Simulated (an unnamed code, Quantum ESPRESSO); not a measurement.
## Be2C (Fm-3m): from Born charge to LO-TO splitting

Wanted: the LO mode of Be2C (Fm-3m) from the TO mode and the field response.

Method: DFT PBE, scalar-relativistic, plane waves, PseudoDojo norm-conserving pseudopotentials, in Quantum ESPRESSO 7.5.

The database entry behind the starting cell differs from later determinations by our own check (0.1 to 0.3 % short, probably kX units), so it need not match the best structure at ambient conditions.

### Step 1. The relaxed structure

The structure is cubic, space group Fm-3m (No. 225). The conventional cell has a = 4.325 Å, b = 4.325 Å, c = 4.325 Å, α = 90.00°, β = 90.00°, γ = 90.00°. Nearest to Be lie 4 C at 1.87 Å. C has 8 Be at 1.87 Å nearest. Farther neighbours are not listed.

This is the cell after its relaxation at this level of theory, not the database cell from which that began.

### Step 2. What the response run gave

A linear-response run on the relaxed cell, with the response to an electric field; only its zone-centre results are used. Cutoff 76 Ry, k mesh 12×12×12.

The log of the run:

```text
[banners, grids, parts of the stress and lines that vanish by symmetry left out]
Program PHONON v.7.5
     Reading xml data from directory:

[...]
Exchange-correlation= PBE
                           (   1   4   3   4   0   0   0)
[...]
kinetic-energy cut-off    =      76.0000  Ry
     charge density cut-off    =     304.0000  Ry
     convergence threshold     =      1.0E-18
[...]
Exchange-correlation= PBE
                           (   1   4   3   4   0   0   0)
[...]
q = (   0.0000000   0.0000000   0.0000000 )
     49 Sym.Ops. (with q -> -q+G )
     G cutoff =  514.2685  (  12051 G-vectors)     FFT grid: ( 36, 36, 36)
     number of k points=    72
[...]
Mode symmetry, O_h (m-3m)  point group:
[...]
Dielectric constant
[...]
End of electric fields calculation
          Dielectric constant in cartesian axis
          (       6.945808756      -0.000000000      -0.000000000 )
          (      -0.000000000       6.945808756      -0.000000000 )
          (      -0.000000000      -0.000000000       6.945808756 )
          Effective charges (d Force / dE) in cartesian axis without acoustic sum rule applied (asr)
           atom    1  Be    Mean Z*:        1.54056
      Ex  (        1.54056        0.00000       -0.00000 )
      Ey  (       -0.00000        1.54056       -0.00000 )
      Ez  (       -0.00000       -0.00000        1.54056 )
           atom    2  Be    Mean Z*:        1.54056
      Ex  (        1.54056        0.00000       -0.00000 )
      Ey  (        0.00000        1.54056       -0.00000 )
      Ez  (        0.00000        0.00000        1.54056 )
           atom    3  C     Mean Z*:       -3.07863
      Ex  (       -3.07863        0.00000       -0.00000 )
      Ey  (        0.00000       -3.07863        0.00000 )
      Ez  (       -0.00000        0.00000       -3.07863 )
          Effective charges Sum: Mean:        0.00248
[...]
Effective charges (d Force / dE) in cartesian axis with asr applied:
           atom    1  Be    Mean Z*:        1.53973
[...]
atom    2  Be    Mean Z*:        1.53973
[...]
atom    3  C     Mean Z*:       -3.07946
[...]
Representation #   1 modes #   1   2   3
[...]
End of self-consistent calculation
     Convergence has been achieved
     Representation #   2 modes #   4   5   6
[...]
End of self-consistent calculation
     Convergence has been achieved
     Representation #   3 modes #   7   8   9
[...]
End of self-consistent calculation
     Convergence has been achieved
[...]
Dielectric constant in cartesian axis
          (       6.945808756      -0.000000000      -0.000000000 )
          (      -0.000000000       6.945808756      -0.000000000 )
          (      -0.000000000      -0.000000000       6.945808756 )
          Effective charges (d Force / dE) in cartesian axis without acoustic sum rule applied (asr)
           atom    1  Be    Mean Z*:        1.54056
      Ex  (        1.54056        0.00000       -0.00000 )
      Ey  (       -0.00000        1.54056       -0.00000 )
      Ez  (       -0.00000       -0.00000        1.54056 )
           atom    2  Be    Mean Z*:        1.54056
      Ex  (        1.54056        0.00000       -0.00000 )
      Ey  (        0.00000        1.54056       -0.00000 )
      Ez  (        0.00000        0.00000        1.54056 )
           atom    3  C     Mean Z*:       -3.07863
      Ex  (       -3.07863        0.00000       -0.00000 )
      Ey  (        0.00000       -3.07863        0.00000 )
      Ez  (       -0.00000        0.00000       -3.07863 )
          Effective charges Sum: Mean:        0.00248
[...]
Effective charges (d Force / dE) in cartesian axis with asr applied:
           atom    1  Be    Mean Z*:        1.53973
[...]
atom    2  Be    Mean Z*:        1.53973
[...]
atom    3  C     Mean Z*:       -3.07946
[...]
q = (    0.000000000   0.000000000   0.000000000 )
[...]
freq (    1) =       0.898907 [THz] =      29.984303 [cm-1]
     freq (    2) =       0.898907 [THz] =      29.984303 [cm-1]
     freq (    3) =       0.898907 [THz] =      29.984303 [cm-1]
     freq (    4) =      19.298101 [THz] =     643.715344 [cm-1]
     freq (    5) =      19.298101 [THz] =     643.715344 [cm-1]
     freq (    6) =      19.298101 [THz] =     643.715344 [cm-1]
     freq (    7) =      21.121570 [THz] =     704.539741 [cm-1]
     freq (    8) =      21.121570 [THz] =     704.539741 [cm-1]
     freq (    9) =      21.121570 [THz] =     704.539741 [cm-1]
[...]
Mode symmetry, O_h (m-3m)  point group:
     freq (   1-   3) =         30.0  [cm-1]   --> T_1u G_15  G_4- I
     freq (   4-   6) =        643.7  [cm-1]   --> T_1u G_15  G_4- I
     freq (   7-   9) =        704.5  [cm-1]   --> T_2g G_25' G_5+ R

   JOB DONE.
```

```csv
quantity,value
cell volume Ω (Å³),20.219
mass of Be (u),9.012
mass of C (u),12.011
"Born charge of Be, raw (e)",1.541
"Born charge of C, raw (e)",-3.079
ε∞,6.946
ω(TO) after the sum rule (cm⁻¹),643.2
```

### Step 3. The calculation

The charges must sum to zero over the cell; taking off their mean, 0.001 e, leaves Z* = -3.079 e on C. In the polar mode C moves against the two Be, so the reduced mass is μ = 12.01 × 18.02 / 30.04 = 7.208 u.

A longitudinal wave builds up a field that adds to the restoring force: ω(LO)² = ω(TO)² + 4π Z*² / (μ Ω ε∞), in Hartree atomic units. With μ = 13139 electron masses and Ω = 136.44 bohr³ the second term is 9.5701e-06 Ha², or 460985 cm⁻² (1 Ha = 219474.6 cm⁻¹).

So ω(LO) = √(413655 + 460985) = 935.2 cm⁻¹, and by the Lyddane-Sachs-Teller relation ε₀ = ε∞ (ω(LO)/ω(TO))² = 14.69.

### Step 4. Check against the program

The analysis program adds the same non-analytic term to the full matrix, here for q along (1 0 0).

The log of the run:

```text
[banners, grids, parts of the stress and lines that vanish by symmetry left out]
[banner, memory and clock lines left out]
Program DYNMAT v.7.5

     Reading Dynamical Matrix from file g.dyn
     ...Force constants read
     ...epsilon and Z* read

     Polarizability (A^3 units)
     multiply by 0.335353 for Clausius-Mossotti correction
         9.566622   -0.000000   -0.000000
        -0.000000    9.566622   -0.000000
        -0.000000   -0.000000    9.566622

     IR activities are in (D/A)^2/amu units

# mode   [cm-1]    [THz]      IR
    1     -0.00   -0.0000    0.0000
    2     -0.00   -0.0000    0.0000
[...]
8    703.63   21.0943    0.0000
    9    935.22   28.0373   30.3536

[end of the log left out, with the tail of the file of modes that dynmat.x writes under the same name]
```

ε₀ comes from the program's run without a direction of q.

```csv
quantity,by hand,program
ω(LO) (cm⁻¹),935.2,935.2
ε₀,14.69,14.69
```

### Step 5. Outcome

```
TO mode                    : 643.2 cm⁻¹
LO mode                    : 935.2 cm⁻¹
static dielectric constant : 14.69
```

What this shows: The LO mode of Be2C (Fm-3m) lies at 935 cm⁻¹, 292 cm⁻¹ above the TO mode; the formula meets the program within 0.1 cm⁻¹, as it must for a cubic crystal with one polar mode. ω(LO)² − ω(TO)² goes with Z*²/ε∞: an error of 5 % in ε∞ would move the LO mode by 11.8 cm⁻¹, and semilocal functionals tend to overestimate ε∞. The acoustic modes of the response miss zero by 30 cm⁻¹, a numerical error that can touch the optical modes as well. These are harmonic values at zero temperature, at the volume of this functional, for the structure held cubic; stability elsewhere in the zone is no part of this calculation.

Wall times in the study that this comes from, which may hold more runs than are used here (PBE, Be2C, 3 atoms, k-mesh 12×12×12, cutoff 76 Ry), on shared hosts:

| program | run | hardware | runs | wall time |
| --- | --- | --- | --- | --- |
| Quantum ESPRESSO's pw.x | SCF | 4 MPI ranks of Arm Neoverse V2 | 1 | 5.6 s |
| Quantum ESPRESSO's ph.x | phonons by linear response | 4 MPI ranks of Arm Neoverse V2 | 1 | 95 s |
| Quantum ESPRESSO's dynmat.x | zone-centre modes, IR and Raman | 1 thread of Arm Neoverse V2 | 2 | 0.45 s each |

Each time is that of one step. Some steps read the files of earlier runs, which need not all be listed here.

[Host names and launcher messages were left out of these logs when they were recorded.]

[Logs are printed without paths, hosts, clocks, repeated set-up lines and the standing remarks that a program may print on its own settings, such as how far it seeks lower states.]

[Hosts, paths, dates, database ids (printed as entryN), source tags and the programs' standing remarks are cut or masked in the printed files.]
